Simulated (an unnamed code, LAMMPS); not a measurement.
## K+ BF4- in propylene carbonate and diethyl carbonate at 330 K (197 atoms): a reference run and its variants

Density of this cell: 1.23 g/cm³. The cell holds 197 atoms: 55 C, 36 O, 100 H, 1 B, 4 F and 1 K. Its edges and angles: a = 12.554 Å, b = 12.554 Å, c = 12.554 Å, α = 90.0°, β = 90.0°, γ = 90.0°. 5 propylene carbonate, 7 diethyl carbonate, 1 K+, 1 BF4- placed at random, at 1.23 g/cm³; overlaps pushed apart, then 10 ps at 550 K with stiff harmonic cages for PF6 and BF4 with UFF radii; Joung-Cheatham ions (J. Phys. Chem. B 112, 9020 (2008)); MMFF94 bonds, angles, torsions, charges and radii (Halgren, J. Comput. Chem. 17, 490 (1996)) in harmonic and 12-6 forms; charges of ions scaled by 0.8. Snapshot after 30 ps at 330 K and fixed volume.

Geometry: as in the input.

Reference run: Kohn-Sham DFT, PBE+D3(BJ), PAW (set soft_2), plane waves (unnamed code), cutoff 420 eV, Γ point, fixed occupations.

```
r.m.s. force component                           : 0.9917 eV/Å
pressure                                         : 2.141 GPa
gap (highest filled to lowest empty level) : 4.912 eV
SCF cycles                                       : 10
time                                             : 10 s on 8 threads of Intel Xeon 6975P-C (Granite Rapids), shared host
```

Q: Estimate how much each variant changes the results, and its time and memory.
- functional RPBE+D3(BJ)
- spin polarised
- norm-conserving potentials (1320 eV)
- accuracy high
- rPW86 exchange with PBE correlation+rVV10
- functional LDA (no dispersion)

Each row is set against the plane-wave reference (Kohn-Sham DFT, PBE+D3(BJ), PAW (set soft_2), plane waves; r.m.s. force component 0.992 eV/Å). Energies are set beside the reference only for runs with its functional, potentials and electron count. Times are for 8 threads of Intel Xeon 6975P-C (Granite Rapids), shared host. The reference's time includes grids, which some other runs skip.

| run | Δ force, r.m.s. (meV/Å) | share of r.m.s. force (%) | Δ energy (meV/atom) | Δ pressure (GPa) | Δ gap (eV) | cycles | time | host memory (GiB) |
| --- | --- | --- | --- | --- | --- | --- | --- | --- |
| reference | - | - | - | - | - | 10 | 10 s | 3.1 |
| functional RPBE+D3(BJ) | 92.7 | 9.35 | - | 0.616 | 0.0668 | 10 | 10 s | 3.1 |
| spin polarised § | 0.018 | 0.0018 | 0 | 1.0e-4 | 0 | 15 | 15 s | 3.5 |
| norm-conserving potentials (1320 eV) | 18.8 | 1.89 | - | -0.0409 | -0.011 | 16 | 73 s | 12 |
| accuracy high | 0.014 | 0.0014 | 0 | 0 | 0 | 12 | 11 s | 3.1 |
| rPW86 exchange with PBE correlation+rVV10 | 115 | 11.6 | - | 0.603 | -0.037 | 11 | 17 s | 3.6 |
| functional LDA (no dispersion) | 295 | 29.8 | - | -2.63 | -0.129 | 11 | 9.5 s | 2.9 |

§ No starting moments were typed, so this run doesn't test for magnetism.

Among the changes of functional, dispersion, potentials or spin set against this reference that can be judged, functional LDA (no dispersion) moves the forces most, by 295 meV/Å r.m.s. (30 %). Left aside here: spin polarised (0.018 meV/Å). The setting accuracy high changes forces by 0.014 meV/Å r.m.s. 

[Logs are printed without paths, hosts, clocks, repeated set-up lines and the standing remarks that a program may print on its own settings, such as how far it seeks lower states.]

[Hosts, paths, dates, database ids (printed as entryN), source tags and the programs' standing remarks are cut or masked in the printed files.]

[The MMFF94 radii named for the starting cell were scaled by 0.96; in molecules described by MMFF94, hydrogen bound to N, O or S took a small fixed 12-6 site in their place.]
